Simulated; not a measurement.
# G0W0 on several functionals: YPO4 (I4_1/amd)

One-shot GW is not self-consistent; how far does the start matter for YPO4 (I4_1/amd)?

Main program and level: unnamed code; G0W0 on several functionals, plane waves, PAW.

This is a report of a sequence of runs, with most program output left out.

The database entry behind the starting cell differs from later determinations by our own check (impure mineral, about 0.2 % long), so it need not match the best structure at ambient conditions.

In doubt: masses and optical values from hybrid runs of this build are listed as unsure (steps 3, 4), which bears on the screening that GW takes from such a start.

## (1) The starting structure

Symmetry: I4_1/amd, No. 141, tetragonal system. Conventional cell: a = 6.895 Å, b = 6.895 Å, c = 6.028 Å, α = 90.00°, β = 90.00°, γ = 90.00°. Nearest to Y lie 8 O at 2.31 to 2.38 Å. Nearest to P lie 4 O at 1.54 Å. Nearest to O lie 1 P at 1.54 Å and 2 Y at 2.31 to 2.38 Å. Farther neighbours and most contacts between anions are not listed.

Structure file:

```cif
data_structure
_symmetry_space_group_name_H-M 'P 1'
_symmetry_Int_Tables_number 1
_cell_length_a 5.7316
_cell_length_b 5.7316
_cell_length_c 5.7316
_cell_angle_alpha 106.051
_cell_angle_beta 106.051
_cell_angle_gamma 116.553
_cell_volume 143.27
loop_
_atom_site_label
_atom_site_type_symbol
_atom_site_fract_x
_atom_site_fract_y
_atom_site_fract_z
_atom_site_occupancy
Y1 Y 0.75000 0.25000 0.50000 1
Y2 Y 0.00000 0.00000 0.00000 1
P3 P 0.50000 0.50000 0.00000 1
P4 P 0.25000 0.75000 0.50000 1
O5 O 0.16610 0.34080 0.82530 1
O6 O 0.09080 0.76550 0.67470 1
O7 O 0.51550 0.34080 0.17470 1
O8 O 0.09080 0.41610 0.32530 1
O9 O 0.58390 0.90920 0.67470 1
O10 O 0.65920 0.83390 0.17470 1
O11 O 0.23450 0.90920 0.32530 1
O12 O 0.65920 0.48450 0.82530 1
```

The cell and positions come from the Crystallography Open Database and are kept as given unless a step says otherwise. The default PAW set here is soft_2. Its files were made with PBE.

## (2) G0W0 on r2SCAN

G0W0 replaces the xc potential by the self-energy, built once from these orbitals. Only a window of levels is corrected, while the sums run over the empty bands that the input names.

This step: G0W0 on r2SCAN, plane waves, PAW.

input.yaml

```yaml
crystal:
  lattice:
    - [-3.44735, 3.44735, 3.0138]
    - [3.44735, -3.44735, 3.0138]
    - [3.44735, 3.44735, -3.0138]
  atoms:
    - { symbol: "Y", position: [0.75, 0.25, 0.5] }
    - { symbol: "Y", position: [0.0, 0.0, 0.0] }
    - { symbol: P, position: [0.5, 0.5, 0.0] }
    - { symbol: P, position: [0.25, 0.75, 0.5] }
    - { symbol: O, position: [0.1661, 0.3408, 0.8253] }
    - { symbol: O, position: [0.0908, 0.7655, 0.6747] }
    - { symbol: O, position: [0.5155, 0.3408, 0.1747] }
    - { symbol: O, position: [0.0908, 0.4161, 0.3253] }
    - { symbol: O, position: [0.5839, 0.9092, 0.6747] }
    - { symbol: O, position: [0.6592, 0.8339, 0.1747] }
    - { symbol: O, position: [0.2345, 0.9092, 0.3253] }
    - { symbol: O, position: [0.6592, 0.4845, 0.8253] }
kpoints:
  mp_grid: { grid: [4, 4, 4] }
hamiltonian:
  xc: r2scan
scf:
  occupations: { method: fixed }
gw:
  n_empty_bands: 305
  ecut_chi: 96
  qp_bands: [v4, c4]
  qp_kpoints: band_edges
  screening: { model: contour_deformation }
```

Run with:

```
> dft run input.yaml --threads 24 --pin off --max-ram 82944MiB --backend cuda --events-out ev --progress --plain --runs-dir out --devices 1 --max-vram 78GiB
```

It took 7.7 s on 1 × NVIDIA GB200 (shared by 2 runs) with 24 threads of Arm Neoverse V2, shared host; peak memory 2.1 GiB.

This step gave:

```
bands summed                                 : 345
RPA ε∞ on this mesh (eigenvalues)            : 2.820, 2.820, 3.158
plane waves in the screening matrix          : 313
q-points in the mesh                         : 64
G0W0 gap on the mesh                         : 8.773 eV
k of the valence top                         : 0, 0, 0
k of the conduction bottom                   : 0, 0, 0.25
starting gap on the mesh                     : 6.630 eV
Z at the valence top                         : 0.8027
Z at the conduction bottom                   : 0.8481
least direct G0W0 gap on the computed points : 8.792 eV
```

The gap on the mesh goes from 6.63 eV to 8.77 eV, a correction of +2.14 eV. Between the two edge states, bare exchange in place of the xc potential would open the gap by 10.88 eV, and correlation takes back 8.74 eV.

## (3) G0W0 on HSE06

The same correction from a different start measures what one shot leaves open.

This step: G0W0 on HSE06, plane waves, PAW.

input.yaml: that of step 2 with these lines changed.

```diff
@@ -21,3 +21,3 @@
 hamiltonian:
-  xc: r2scan
+  xc: hse06
 scf:
```

Run time: 19 s. Hardware: 1 × NVIDIA GB200 (shared by 2 runs) with 24 threads; peak memory 2.1 GiB; 64 s of CPU time.

Numbers from this step:

```yaml
bands_summed: 345
rpa_eps_infinity_on_this_mesh_eigenvalues: 2.614, 2.614, 2.900
plane_waves_in_the_screening_matrix: 313
q_points_in_the_mesh: 64
g0w0_gap_on_the_mesh: 9.228 eV
k_of_the_valence_top: 0, 0, 0
k_of_the_conduction_bottom: 0, 0, 0.25
starting_gap_on_the_mesh: 7.871 eV
z_at_the_valence_top: 0.8201
z_at_the_conduction_bottom: 0.8639
least_direct_g0w0_gap_on_the_computed_points: 9.232 eV
```

Against the run with 4×4×4 mesh, 305 empty bands, screening to 96 eV on r2SCAN, the gap moves by +0.45 eV, while the start moved by +1.24 eV.

## (4) G0W0 on PBE0

This step: G0W0 on PBE0, plane waves, PAW.

input.yaml: that of step 3 with these lines changed.

```diff
@@ -21,3 +21,3 @@
 hamiltonian:
-  xc: hse06
+  xc: pbe0
 scf:
```

Run time: 26 s. Hardware: 1 × NVIDIA GB200 (shared by 2 runs) with 24 threads; peak memory 1.9 GiB.

This step gave:

```
bands summed                                 : 345
RPA ε∞ on this mesh (eigenvalues)            : 2.532, 2.532, 2.797
plane waves in the screening matrix          : 313
G0W0 gap on the mesh                         : 9.444 eV
k of the valence top                         : 0, 0, 0
k of the conduction bottom                   : 0, 0, 0
starting gap on the mesh                     : 8.649 eV
least direct G0W0 gap on the computed points : 9.444 eV
```

Against the run with 4×4×4 mesh, 305 empty bands, screening to 96 eV on HSE06, the gap moves by +0.22 eV, while the start moved by +0.78 eV.

## (5) Side by side

All on the 4×4×4 mesh with 305 empty bands and screening to 96 eV. Times are wall times on 1 × NVIDIA GB200 (shared by 2 runs) with 24 threads of Arm Neoverse V2, shared host, good to a factor of about two.

| start | starting gap (eV) | shift (eV) | G0W0 gap (eV) | RPA ε∞ (harmonic mean) | Z (valence, conduction) | time |
| --- | --- | --- | --- | --- | --- | --- |
| r2SCAN | 6.63 | +2.14 | 8.77 | 2.92 | 0.80, 0.85 | 7.7 s |
| HSE06 | 7.87 | +1.36 | 9.23 | 2.70 | 0.82, 0.86 | 19 s |
| PBE0 | 8.65 | +0.79 | 9.44 | 2.61 | 0.83, 0.88 | 26 s |

The parts of the quasiparticle energy at the two band edges (eV; QP = start + Σx + Σc − Vxc):

| run | edge | start | Σx | Σc | Vxc | Z | QP |
| --- | --- | --- | --- | --- | --- | --- | --- |
| r2SCAN | valence top | 6.35 | -26.67 | 4.45 | -21.43 | 0.80 | 5.56 |
| r2SCAN | conduction bottom | 12.98 | -8.64 | -4.29 | -14.28 | 0.85 | 14.34 |
| HSE06 | valence top | 5.52 | -26.69 | 4.18 | -22.22 | 0.82 | 5.23 |
| HSE06 | conduction bottom | 13.39 | -8.25 | -4.09 | -13.41 | 0.86 | 14.46 |
| PBE0 | valence top | 5.12 | -26.69 | 4.05 | -22.63 | 0.83 | 5.11 |
| PBE0 | conduction bottom | 13.93 | -8.96 | -3.66 | -13.25 | 0.88 | 14.55 |

For a hybrid start, Vxc holds its share of exact exchange. Where G0W0 reorders the edges (PBE0), the two states listed lie further apart at the start than the starting gap.

## (6) Summary of results

```
G0W0@r2SCAN  : 8.77 eV (start 6.63 eV)
G0W0@HSE06   : 9.23 eV (start 7.87 eV)
G0W0@PBE0    : 9.44 eV (start 8.65 eV)
known limits : not at the basis limit; no spin-orbit coupling
```

What this shows: The starting gaps span 2.02 eV and the G0W0 gaps 0.67 eV. Between r2SCAN and PBE0, 0.67 eV of the 2.02 eV survives, 33 %. PBE0 screens less than r2SCAN (ε∞ 2.61 against 2.92). Of the 0.67 eV by which its G0W0 gap is higher, the correlation part gives +1.03 eV, and exchange with the one-particle terms, which follow the orbitals, −0.36 eV. The smallest correction, +0.79 eV, is on PBE0, the start nearest to reproducing itself. Bands and cutoff are finite, so the gap is not at the basis limit. The miss can reach some tenths of an eV and take either sign; the mesh is an error of its own. The many-body steps are scalar-relativistic: spin-orbit coupling is not in them.

[Paths, hosts, dates, memory and timing lines, banners, echoed tables and standing remarks are left out of the program output.]

[Logs are printed without paths, hosts, clocks, repeated set-up lines and the standing remarks that a program may print on its own settings, such as how far it seeks lower states.]

[Runs of the session that timed out or met a known fault of the program may be left out.]

[Cells called generated may have been cut or substituted from an entry of the Crystallography Open Database or the Materials Project.]

[Hosts, paths, dates, database ids (printed as entryN), source tags and the programs' standing remarks are cut or masked in the printed files.]
